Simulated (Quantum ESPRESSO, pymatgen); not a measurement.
# Which functional reproduces the cell of SiO2 (Stishovite)?

The experiment: a structure determination of SiO2 (Stishovite) (doi:10.1007/BF00308155, 1986; from the Crystallography Open Database) gives coordinates of symmetry P4_2/mnm and, in the standard setting, a = 4.1811 Å, c = 2.6665 Å, at 300.15 K. Of 5 other database entries left by a screen for date, conditions and known doubts (one for each paper, copies merged, outliers from papers on other subjects dropped), 5 agree within 0.3 % on the edges; their volumes differ by -0.2 to 0.0 %. The database also has entries of this formula in P3_221, C2/c and P4_12_12, which weren't examined. The calculations give a static lattice, without the thermal and zero-point expansion that the measured cell holds, so a cell somewhat smaller than measured can be the better one. How near does each level of theory come, and at what cost?

Method: plane-wave DFT, scalar-relativistic, without spin-orbit coupling; levels PBE, LDA, vdW-DF-cx, rVV10, rev-vdW-DF2 and PBE-D3(BJ), program as each step says, in Quantum ESPRESSO 7.5.

Most raw output is cut from this account.

### Step 1. The starting structure

It takes space group P4_2/mnm (No. 136, tetragonal). The conventional cell has a = 4.181 Å, b = 4.181 Å, c = 2.667 Å, α = 90.00°, β = 90.00°, γ = 90.00°. Si has 6 O at 1.76 to 1.81 Å nearest. Nearest to O lie 3 Si at 1.76 to 1.81 Å. Farther neighbours and most contacts between anions are not listed.

### Step 2. PBE, the base run (Quantum ESPRESSO, GBRV 1.5 ultrasoft)

PBE is the base level; it sets the cell against which the other runs are read. The cutoff is 544 eV.

pw.in reads:

```
&control
  calculation = 'vc-relax'
  pseudo_dir = './'
  outdir = './tmp'
  disk_io = 'none'
  tstress = .true.
  tprnfor = .true.
  forc_conv_thr = 3.89e-04
  etot_conv_thr = 1.0e-4
  nstep = 60
/
&system
  ibrav = 0
  nat = 6
  ntyp = 2
  ecutwfc = 40
  ecutrho = 240
  occupations = 'smearing'
  smearing = 'fd'
  degauss = 0.00367
/
&electrons
  conv_thr = 3.0e-08
  mixing_beta = 0.4
  electron_maxstep = 120
/
&ions
/
&cell
  press_conv_thr = 0.15
/
ATOMIC_SPECIES
  Si 28.085 si_pbe_v1.uspp.F.UPF
  O 15.999 o_pbe_v1.2.uspp.F.UPF
CELL_PARAMETERS angstrom
  4.18110000 0.00000000 0.00000000
  0.00000000 4.18110000 0.00000000
  0.00000000 0.00000000 2.66650000
ATOMIC_POSITIONS crystal
  Si 0.00000000 0.00000000 0.00000000
  Si 0.50000000 0.50000000 0.50000000
  O 0.30580000 0.30580000 0.00000000
  O 0.19420000 0.80580000 0.50000000
  O 0.69420000 0.69420000 0.00000000
  O 0.80580000 0.19420000 0.50000000
K_POINTS automatic
  7 7 10 0 0 0
```

Command:

```
$ OMP_NUM_THREADS=1 mpirun -n 4 pw.x -nk 4 -in pw.in > pw.x.log
```

It took 46 s on 4 MPI ranks of Arm Neoverse V1, shared host; peak memory 0.31 GiB; 3.1 min of CPU time.

The steps of the relaxation:

```
step  energy less that of the first step (eV)  largest force (eV/Å)  volume (Å³)
   1                                   0.0000                0.0539        46.61
   2                                  -0.0285                0.3033        49.21
   3                                  -0.0527                0.0918        48.27
   4                                  -0.0535                0.0389        48.24
   5                                  -0.0538                0.0019        48.29
   6                                  -0.0538                0.0008        48.31
   7                                  -0.0538                0.0002        48.31
   8                                  -0.0554                0.0008        48.31
```

```
conventional cell, symmetrised  before  after  change
                         a (Å)   4.181  4.237  +1.3 %
                         b (Å)   4.181  4.237  +1.3 %
                         c (Å)   2.667  2.691  +0.9 %
              volume (Å³/atom)    7.77   8.05  +3.6 %
```

The relaxed structure:

```
CELL_PARAMETERS angstrom
4.23737 0.00000 0.00000
0.00000 4.23737 0.00000
0.00000 0.00000 2.69085
ATOMIC_POSITIONS crystal
Si 0.00000 0.00000 0.00000
Si 0.50000 0.50000 0.50000
O 0.30696 0.30696 0.00000
O 0.19304 0.80696 0.50000
O 0.69304 0.69304 0.00000
O 0.80696 0.19304 0.50000
```

Quantum ESPRESSO ends a cell relaxation with one calculation on a basis chosen anew, whose energy isn't comparable with those of the walk. The program keeps the symmetry of the start, so no distortion to lower symmetry was tested.

Conventional cell: a = 4.2374 Å (+1.35 %), c = 2.6909 Å (+0.91 %); volume 8.052 Å³ an atom.

PBE: volume error +3.6 %.

### Step 3. LDA

The local density approximation comes next; it usually gives cells that are too small.

pw.in: that of step 2 with these lines changed.

```diff
@@ -32,4 +32,4 @@
 ATOMIC_SPECIES
-  Si 28.085 si_pbe_v1.uspp.F.UPF
-  O 15.999 o_pbe_v1.2.uspp.F.UPF
+  Si 28.085 si_lda_v1.uspp.F.UPF
+  O 15.999 o_lda_v1.2.uspp.F.UPF
 CELL_PARAMETERS angstrom
```

It took 36 s on 4 MPI ranks; peak memory 0.31 GiB.

Conventional cell: a = 4.1585 Å (-0.54 %), c = 2.6631 Å (-0.13 %); volume 7.676 Å³ an atom.

LDA: volume error -1.2 %, against +3.6 % for PBE; the edges move by 1.86 % at most.

### Step 4. vdW-DF-cx

vdW-DF-cx is a nonlocal functional that holds dispersion in the density itself; it runs on the PBE potentials.

pw.in: that of step 3 with these lines changed.

```diff
@@ -20,2 +20,3 @@
   degauss = 0.00367
+  input_dft = 'vdw-df-cx'
 /
@@ -32,4 +33,4 @@
 ATOMIC_SPECIES
-  Si 28.085 si_lda_v1.uspp.F.UPF
-  O 15.999 o_lda_v1.2.uspp.F.UPF
+  Si 28.085 si_pbe_v1.uspp.F.UPF
+  O 15.999 o_pbe_v1.2.uspp.F.UPF
 CELL_PARAMETERS angstrom
```

Run time: 61 s. Hardware: 4 MPI ranks; peak memory 0.4 GiB; 4 min of CPU time.

Conventional cell: a = 4.2021 Å (+0.50 %), c = 2.6888 Å (+0.84 %); volume 7.913 Å³ an atom.

vdW-DF-cx: volume error +1.9 %, against +3.6 % for PBE; the edges move by 0.83 % at most.

### Step 5. rVV10

rVV10 joins a stiff exchange to a nonlocal correlation term; it runs on the PBE potentials.

pw.in: that of step 4 with these lines changed.

```diff
@@ -20,3 +20,3 @@
   degauss = 0.00367
-  input_dft = 'vdw-df-cx'
+  input_dft = 'rvv10'
 /
```

Wall time 58 s (4 MPI ranks); peak memory 0.4 GiB; 3.9 min of CPU time.

Conventional cell: a = 4.2477 Å (+1.59 %), c = 2.7112 Å (+1.68 %); volume 8.153 Å³ an atom.

rVV10: volume error +4.9 %, against +3.6 % for PBE; the edges move by 0.76 % at most.

### Step 6. rev-vdW-DF2

rev-vdW-DF2 pairs the second vdW-DF kernel with a softer exchange; it runs on the PBE potentials.

pw.in: that of step 5 with these lines changed.

```diff
@@ -20,3 +20,3 @@
   degauss = 0.00367
-  input_dft = 'rvv10'
+  input_dft = 'vdw-df2-b86r'
 /
```

It took 64 s on 4 MPI ranks; peak memory 0.4 GiB.

Conventional cell: a = 4.2138 Å (+0.78 %), c = 2.6947 Å (+1.06 %); volume 7.974 Å³ an atom.

rev-vdW-DF2: volume error +2.6 %, against +3.6 % for PBE; the edges move by 0.56 % at most.

### Step 7. PBE (QE, PseudoDojo)

Quantum ESPRESSO runs PBE again with another set of potentials, PseudoDojo 0.4.1 norm-conserving, and a cutoff of 1143 eV that wasn't tested.

pw.in: that of step 6 with these lines changed.

```diff
@@ -15,4 +15,4 @@
   ntyp = 2
-  ecutwfc = 40
-  ecutrho = 240
+  ecutwfc = 84
+  ecutrho = 336
   occupations = 'smearing'
@@ -20,3 +20,2 @@
   degauss = 0.00367
-  input_dft = 'vdw-df2-b86r'
 /
@@ -33,4 +32,4 @@
 ATOMIC_SPECIES
-  Si 28.085 si_pbe_v1.uspp.F.UPF
-  O 15.999 o_pbe_v1.2.uspp.F.UPF
+  Si 28.085 Si.upf
+  O 15.999 O.upf
 CELL_PARAMETERS angstrom
```

Elapsed: 1.8 min, on 4 MPI ranks; peak memory 0.36 GiB.

Conventional cell: a = 4.2282 Å (+1.13 %), c = 2.6891 Å (+0.85 %); volume 8.012 Å³ an atom.

PBE (QE, PseudoDojo): volume error +3.1 %, against +3.6 % for PBE; the edges move by 0.22 % at most; the session doesn't test why.

### Step 8. PBE-D3(BJ)

Semilocal functionals miss long-range dispersion, so an attractive term is added, which should shrink the cell.

pw.in: that of step 7 with these lines changed.

```diff
@@ -15,4 +15,4 @@
   ntyp = 2
-  ecutwfc = 84
-  ecutrho = 336
+  ecutwfc = 40
+  ecutrho = 240
   occupations = 'smearing'
@@ -20,2 +20,5 @@
   degauss = 0.00367
+  vdw_corr = 'dft-d3'
+  dftd3_version = 4
+  dftd3_threebody = .false.
 /
@@ -32,4 +35,4 @@
 ATOMIC_SPECIES
-  Si 28.085 Si.upf
-  O 15.999 O.upf
+  Si 28.085 si_pbe_v1.uspp.F.UPF
+  O 15.999 o_pbe_v1.2.uspp.F.UPF
 CELL_PARAMETERS angstrom
```

The job ended after 42 s (4 MPI ranks; peak memory 0.34 GiB; 2.8 min of CPU time).

Conventional cell: a = 4.2062 Å (+0.60 %), c = 2.6827 Å (+0.61 %); volume 7.910 Å³ an atom.

PBE-D3(BJ): volume error +1.8 %, against +3.6 % for PBE; the edges move by 0.74 % at most.

### Step 9. All runs together

```
                 run  Δa (%)  Δc (%)     c/a  ΔV (%)  largest atom shift from the start (Å)  wall time
                 PBE   +1.35   +0.91  0.6350    +3.6                                  0.007       46 s
                 LDA   -0.54   -0.13  0.6404    -1.2                                  0.001       36 s
           vdW-DF-cx   +0.50   +0.84  0.6399    +1.9                                  0.000       61 s
               rVV10   +1.59   +1.68  0.6383    +4.9                                  0.006       58 s
         rev-vdW-DF2   +0.78   +1.06  0.6395    +2.6                                  0.002       64 s
PBE (QE, PseudoDojo)   +1.13   +0.85  0.6360    +3.1                                  0.006    1.8 min
          PBE-D3(BJ)   +0.60   +0.61  0.6378    +1.8                                  0.002       42 s
```

The measured c/a is 0.6378. Shifts are changes of fractional coordinates times the final cell. Quantum ESPRESSO times are on 4 MPI ranks of Arm Neoverse V1, shared host.

### Step 10. Outcome

| Item | Value |
| --- | --- |
| measured volume | 7.769 Å³ an atom |
| range over the levels shown, base settings | -1.2 to +4.9 % |
| a, LDA | 4.1585 Å (measured 4.1811 Å) |
| c, LDA | 2.6631 Å (measured 2.6665 Å) |

In words: Among the levels shown here at base settings, second runs of a level in another program or with other potentials apart, nearest the measured volume is LDA (-1.2 %) and furthest rVV10 (+4.9 %). Thermal and zero-point motion add to the measured volume, from a few tenths of a percent in stiff or open networks to a few percent in soft salts, soft metals and crystals of the lightest elements, and a static lattice lacks it, so the fair target lies somewhat below the measured value, by an amount that wasn't calculated. The other entries differ from the reference by up to 0.2 % in volume. The order among levels that lie close together is therefore not settled, and convergence was looked at for the base level at most. LDA and PBE bracket the measured volume, as they mostly do. Dispersion changes the volume by -1.8 points in PBE-D3(BJ). PBE (QE, PseudoDojo) lands -0.5 points from the PBE run with GBRV potentials; its own cutoff and mesh weren't tested. Among the Quantum ESPRESSO levels shown, wall times run from 36 s (LDA) to 64 s (rev-vdW-DF2); they depend on the number of relaxation steps and on a shared host as well as on the functional. The series held 9 more runs that this account leaves out, of which 2 used unsound settings on purpose. A further level at base settings is among them, so «nearest», «furthest» and the ranges hold for the levels shown alone.

[Logs are printed without paths, hosts, clocks, repeated set-up lines and the standing remarks that a program may print on its own settings, such as how far it seeks lower states.]

[Hosts, paths, dates, database ids (printed as entryN), source tags and the programs' standing remarks are cut or masked in the printed files.]

[Quantum ESPRESSO's closing line is left out.]
